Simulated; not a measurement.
# TiS2 (model structure): convergence and level of theory in optics

Settings are changed, step by step, from a base run on TiS2 (model structure). The structure is a model built here, which may or may not match a known phase.

Calculated with an electronic-structure code; DFT, PBE, plane-wave PAW, default files, scalar-relativistic, independent-particle optical response without local fields.

### Step 1. The starting structure

The cell holds 3 atoms: 1 Ti and 2 S. Its edges and angles: a = 3.297 Å, b = 3.297 Å, c = 29.515 Å, α = 90.0°, β = 90.0°, γ = 120.0°. All Se replaced by S in a single layer of TiSe2. Vacuum lies along c. The height across the vacuum is the one that the program set for its solve, not the one typed.

### Step 2. Relaxation

The structure was built or cut out here, so it is relaxed before any spectrum is computed.

This step: DFT, PBE, plane-wave PAW, default files, scalar-relativistic, relaxation.

File input.yaml:

```yaml
crystal:
  lattice:
    - [3.29732, 0.0, 0.0]
    - [-1.64866, 2.85556289, 0.0]
    - [0.0, 0.0, 19.0644416]
  atoms:
    - { symbol: Ti, position: [0.33333333, 0.66666667, 0.5] }
    - { symbol: S, position: [0.0, 0.0, 0.57494559] }
    - { symbol: S, position: [0.66666667, 0.33333333, 0.42505441] }
  periodic: [true, true, false]
kpoints:
  mp_grid: { grid: [9, 9, 1] }
scf:
  occupations: { method: fermi_dirac, width: 0.05 }
hamiltonian:
  xc: pbe
  pseudopotentials: { kind: paw }
output:
  forces: true
  stress: true
relax:
  f_tol: 0.02
  max_steps: 50
  cell: {}
```

The run is started by

```bash
> dft run input.yaml --threads 4 --pin off --max-ram 8192MiB --backend cpu --events-out ev --progress --plain --runs-dir out
```

Numbers of over 12 decimals in the logs are rounded to 6 here.

The log of the run:

```text
[...]
F+E_penalty+E_count = -4307.69149568 eV   max|allowed force component| = 1.908e-4 eV/Å   (the final SCF, on the basis selected at the relaxed cell)
  cell:  # Å, volume = 297.5133 Å³
    - [3.411655, 0.0, 0]
    - [-1.705828, 2.954580, 0]
    - [0, 0, 29.515183]
  atoms:
    - { symbol: Ti, position: [0.333333, 0.666667, 0.322960] }
    - { symbol: S, position: [0, 0, 0.371125] }
    - { symbol: S, position: [0.666667, 0.333333, 0.274795] }
[key lines of the parts left out:]
SCF converged after 7 iterations
Free energy (F): -4307.691496 eV
Fermi energy:    -5.784288 eV
P = ½ c Tr σ = 0.0054 N/m
```

Run time: 6.1 s. Hardware: 4 threads of Arm Neoverse V1, shared host; peak memory 0.56 GiB; 22 s of CPU time.

With the open boundary the program solves in a cell lengthened to 29.5 Å along the normal; volumes below are of that cell.

Relaxation path:

```
step  energy less that of the first step (eV)  largest force component (eV/Å)  volume (Å³)
   1                                   0.0000                          0.5516       277.91
   2                                  -0.0819                          0.1450       291.96
   3                                  -0.0880                          0.0025       296.45
   4                                  -0.0881                          0.0201       297.83
   5                                  -0.0881                          0.0003       297.51
  6*                                  -0.0885                          0.0002       297.51
```

Relaxation steps marked * repeat the geometry before them on a plane-wave basis chosen anew for their cell, so energy and pressure can jump there.

Forces are held to the 12 operations that the run works with; a distortion that breaks them can't arise in this run.

```
cell as run  before  after  change
      a (Å)   3.297  3.412  +3.5 %
      b (Å)   3.297  3.412  +3.5 %
```

Final coordinates:

```
Ti S
1.0
     3.41166    0.00000    0.00000
    -1.70583    2.95458    0.00000
     0.00000    0.00000   29.51518
Ti S
1 2
Direct
  0.33333 0.66667 0.32296
  0.00000 0.00000 0.37113
  0.66667 0.33333 0.27479
```

The relaxation ends with a largest force component of 1.9e-4 eV/Å.

### Step 3. Spectrum

With the density converged, the vertical transitions are summed over the zone.

This step: DFT, PBE, plane-wave PAW, default files, scalar-relativistic, independent-particle optical response without local fields.

File input.yaml:

```yaml
crystal:
  lattice:
    - [3.4116553652, 0.0, 0.0]
    - [-1.7058276826, 2.9545802152, 0.0]
    - [0.0, 0.0, 17.84]
  atoms:
    - { symbol: Ti, position: [0.3333333333, 0.6666666667, 0.5] }
    - { symbol: S, position: [0.0, 0.0, 0.5796865468] }
    - { symbol: S, position: [0.6666666667, 0.3333333333, 0.4203134532] }
kpoints:
  mp_grid: { grid: [12, 12, 1] }
scf:
  occupations: { method: fermi_dirac, width: 0.05 }
hamiltonian:
  xc: pbe
  pseudopotentials: { kind: paw }
output:
  optics:
    e_range: [0, 12]
    de: 0.05
    sigma: 0.15
    drude_damping: 0.1
    nscf_kmesh: { grid: [21, 21, 1] }
    bands: { spectra_wanted_up_to: 12 }
```

The log of the run:

```text
[...]
Crystal: 3 atoms, lattice volume = 179.827 Å³
Basis set: ecut = 420 eV, 3527 PW (Γ)
Bands: 16, of which v1, the nominal top of the filled ones, is band 12 counted from 1 (11 counted from 0)
[...]
k-points: 19 of 144
[...]
SCF 1 converged in 9 iterations: F = -4307.693811 eV  dr2 = 9.51e-13
[...]
SCF converged after 9 iterations
Free energy (F): -4307.693811 eV
[...]
Fermi energy:    -1.455122 eV
[...]
(head of the table of spectra)
# intraband_term = drude
# n_periodic_directions = 2
# eps1_interband_at_0(xx yy zz xy xz yz) = 11.407378 11.407378 3.453217 0.000000 -0.000000 0.000000
# eps1_interband_at_0_completed(xx yy zz) = 11.418856 11.418856 3.465193
# k_sum = mesh_cells
# eps2_relative_error = 0.0001
# drude_weight_relative_error = 0.0013
# eps1_interband_at_0_relative_error = 0.0066
# f_sum_interband_n_eff(xx yy zz) = 16.912018 16.912018 16.937009
# f_sum_interband_n_eff_momentum_only(xx yy zz) = 18.375496 18.375496 18.461892
# fermi_ev = -1.478224
# fermi_mp_grid = 21 21 1
# fermi_mp_shift = 0 0 0
# occupation_method = fermi_dirac
# smearing_width_ev = 5e-2
# drude_damping_ev = 1e-1
# drude_plasma_energy_squared_ev2(xx yy zz xy xz yz) = 0.440487 0.440487 0.000000 0.000000 0.000000 0.000000
# drude_plasma_energy_ev(xx yy zz) = 0.663692 0.663692 0.000000
# f_sum_intraband_n_eff(xx yy zz) = 0.057448 0.057448 0.000000
# f_sum_n_eff(xx yy zz) = 16.969466 16.969466 16.937009 of n_electrons = 24.000000
```

The job ended after 28 s (4 threads; peak memory 1.4 GiB; 1.8 min of CPU time).

This step gave:

```
strongest absorbance peak                           : 1.601 eV
peak absorbance                                     : 16.61 %
bands summed                                        : 45
spectra valid up to                                 : 17.49 eV
program's estimate of the k-sum error in Im epsilon : 0.01 %
electrons in the f-sum                              : 16.97
```

The absorbance of the free sheet, E ∥ x or y by photon energy; read off at these points:

```
photon energy (eV)  absorbance of the free sheet, E ∥ x or y (%)
             0.500                                          1.47
             0.750                                          3.01
             1.000                                          3.86
             1.250                                          5.30
             1.500                                          14.2
             1.600                                          16.6
             1.750                                          12.5
             2.000                                          6.09
             2.250                                          3.98
             2.500                                          2.95
             2.750                                          3.41
             3.000                                          6.04
             3.250                                          6.58
             3.500                                          7.46
             3.750                                          12.9
             3.900                                          15.8
             4.000                                          14.9
             4.250                                          13.6
             4.500                                          12.4
             4.750                                          12.2
             5.000                                          12.2
             5.250                                          9.98
             5.500                                          8.99
             5.750                                          8.26
             6.000                                          5.79
             6.250                                          4.11
             6.500                                          4.64
             6.750                                          4.80
             7.000                                          2.40
             7.250                                          2.03
             7.500                                          2.32
             7.750                                          5.18
             7.950                                          7.35
             8.000                                          7.06
             8.250                                          5.07
             8.500                                          5.47
             8.750                                          5.52
             9.000                                          9.57
             9.250                                          9.94
             9.500                                          10.1
             9.750                                          11.2
            10.000                                          13.2
            10.250                                          14.7
            10.350                                          15.3
            10.500                                          14.1
            10.750                                          13.0
            11.000                                          12.8
            11.250                                          11.1
            11.500                                          10.9
            11.750                                          9.71
            12.000                                          11.3
```

The most distinct maxima of the absorbance of the free sheet, E ∥ x or y lie at 1.60, 3.90, 7.95 and 10.35 eV, the highest at 1.6 eV.

### Step 4. Functional LDA

Another local or semilocal functional on the same cell shows how much of the result is the choice of functional.

This step: DFT, LDA, plane-wave PAW, default files, scalar-relativistic, independent-particle optical response without local fields.

Edit input.yaml of step 3 so:

```diff
@@ -14,3 +14,3 @@
 hamiltonian:
-  xc: pbe
+  xc: lda
   pseudopotentials: { kind: paw }
```

The log of the run:

```text
[...]
Crystal: 3 atoms, lattice volume = 179.827 Å³
Basis set: ecut = 420 eV, 3527 PW (Γ)
Bands: 16, of which v1, the nominal top of the filled ones, is band 12 counted from 1 (11 counted from 0)
[...]
k-points: 19 of 144
[...]
SCF 1 converged in 10 iterations: F = -4193.240527 eV  dr2 = 2.63e-13
[...]
SCF converged after 10 iterations
Free energy (F): -4193.240527 eV
[...]
Fermi energy:    -1.699597 eV
[...]
(head of the table of spectra)
# intraband_term = drude
# n_periodic_directions = 2
[...]
# eps1_interband_at_0_completed(xx yy zz) = 13.382330 13.382330 3.544821
# k_sum = mesh_cells
# eps2_relative_error = 0.0002
# drude_weight_relative_error = 0.0013
# eps1_interband_at_0_relative_error = 0.0047
# f_sum_interband_n_eff(xx yy zz) = 16.835863 16.835863 16.903727
# f_sum_interband_n_eff_momentum_only(xx yy zz) = 18.418612 18.418612 18.563566
# fermi_ev = -1.714721
# fermi_mp_grid = 21 21 1
# fermi_mp_shift = 0 0 0
# occupation_method = fermi_dirac
# smearing_width_ev = 5e-2
# drude_damping_ev = 1e-1
[...]
# drude_plasma_energy_ev(xx yy zz) = 0.876127 0.876127 0.000000
# f_sum_intraband_n_eff(xx yy zz) = 0.100110 0.100110 0.000000
# f_sum_n_eff(xx yy zz) = 16.935973 16.935973 16.903727 of n_electrons = 24.000000
```

Elapsed: 28 s, on 4 threads; peak memory 1.4 GiB; 1.8 min of CPU time.

Numbers from this step:

| Quantity | Value |
| --- | --- |
| strongest absorbance peak | 1.525 eV |
| peak absorbance | 16.79 % |
| spectra valid up to | 17.54 eV |
| program's estimate of the k-sum error in Im epsilon | 0.02 % |
| electrons in the f-sum | 16.94 |

Bands touch or overlap by little at this level, so the carriers are few and their weight hangs on smearing, mesh and functional.

The absorbance of the free sheet has structure finer than the step of the table below, so its rows give means over 0.5 eV, whole bins alone (the curve runs from 0.3 to 12 eV). Peaks (eV: height): base run 1.60: 16.6, 3.90: 15.8, 7.95: 7.35, 10.35: 15.3; functional LDA 1.55: 16.7, 3.90: 15.3, 7.90: 8.89, 10.25: 14.9.

The runs together. The absorbance of the free sheet by photon energy; means over each step:

```
photon energy (eV)  base run (%)  functional LDA (%)
               1.0          3.95                4.35
               1.5          12.1                13.1
               2.0          6.77                5.76
               2.5          3.16                3.27
               3.0          5.57                6.24
               3.5          8.23                8.53
               4.0          14.6                14.3
               4.5          12.6                12.6
               5.0          11.7                11.5
               5.5          8.98                9.08
               6.0          5.92                5.88
               6.5          4.72                4.80
               7.0          2.76                2.85
               7.5          2.76                3.04
               8.0          6.32                7.24
               8.5          5.32                5.87
               9.0          8.69                9.56
               9.5          10.3                10.7
              10.0          13.1                13.5
              10.5          14.1                13.4
              11.0          12.5                11.6
              11.5          10.7                10.3
```

The strongest peak goes from 1.60 to 1.53 eV, at about the same cost.

### Step 5. Results

| Property | Result |
| --- | --- |
| strongest absorbance peak | 1.60 eV |
| peak absorbance | 16.6 % |

What this shows: In the base run the highest peak of the absorbance, the carriers’ rise at the lowest energies apart, is 16.6 % of normally incident light, at 1.60 eV (E ∥ x, up to 12 eV). The carriers' damping of 0.1 eV is typed, not computed; it shapes the response at the lowest energies. The run has no spin polarisation; magnetic order or correlation, untested here, could change the spectrum. In the base run the cell is 17.8 Å high, and the in-plane polarisability is (ε − 1) times that height over 4π; a run in another cell uses its own height. The gap is so small that the smearing puts carriers across it; at a true gap they would be absent, and excitons are missing too. The Fermi-Dirac width of 0.05 eV acts as an electron temperature of 580 K in the carriers' term.

[Logs are printed without paths, hosts, clocks, repeated set-up lines and the standing remarks that a program may print on its own settings, such as how far it seeks lower states.]

[Hosts, paths, dates, database ids (printed as entryN), source tags and the programs' standing remarks are cut or masked in the printed files.]
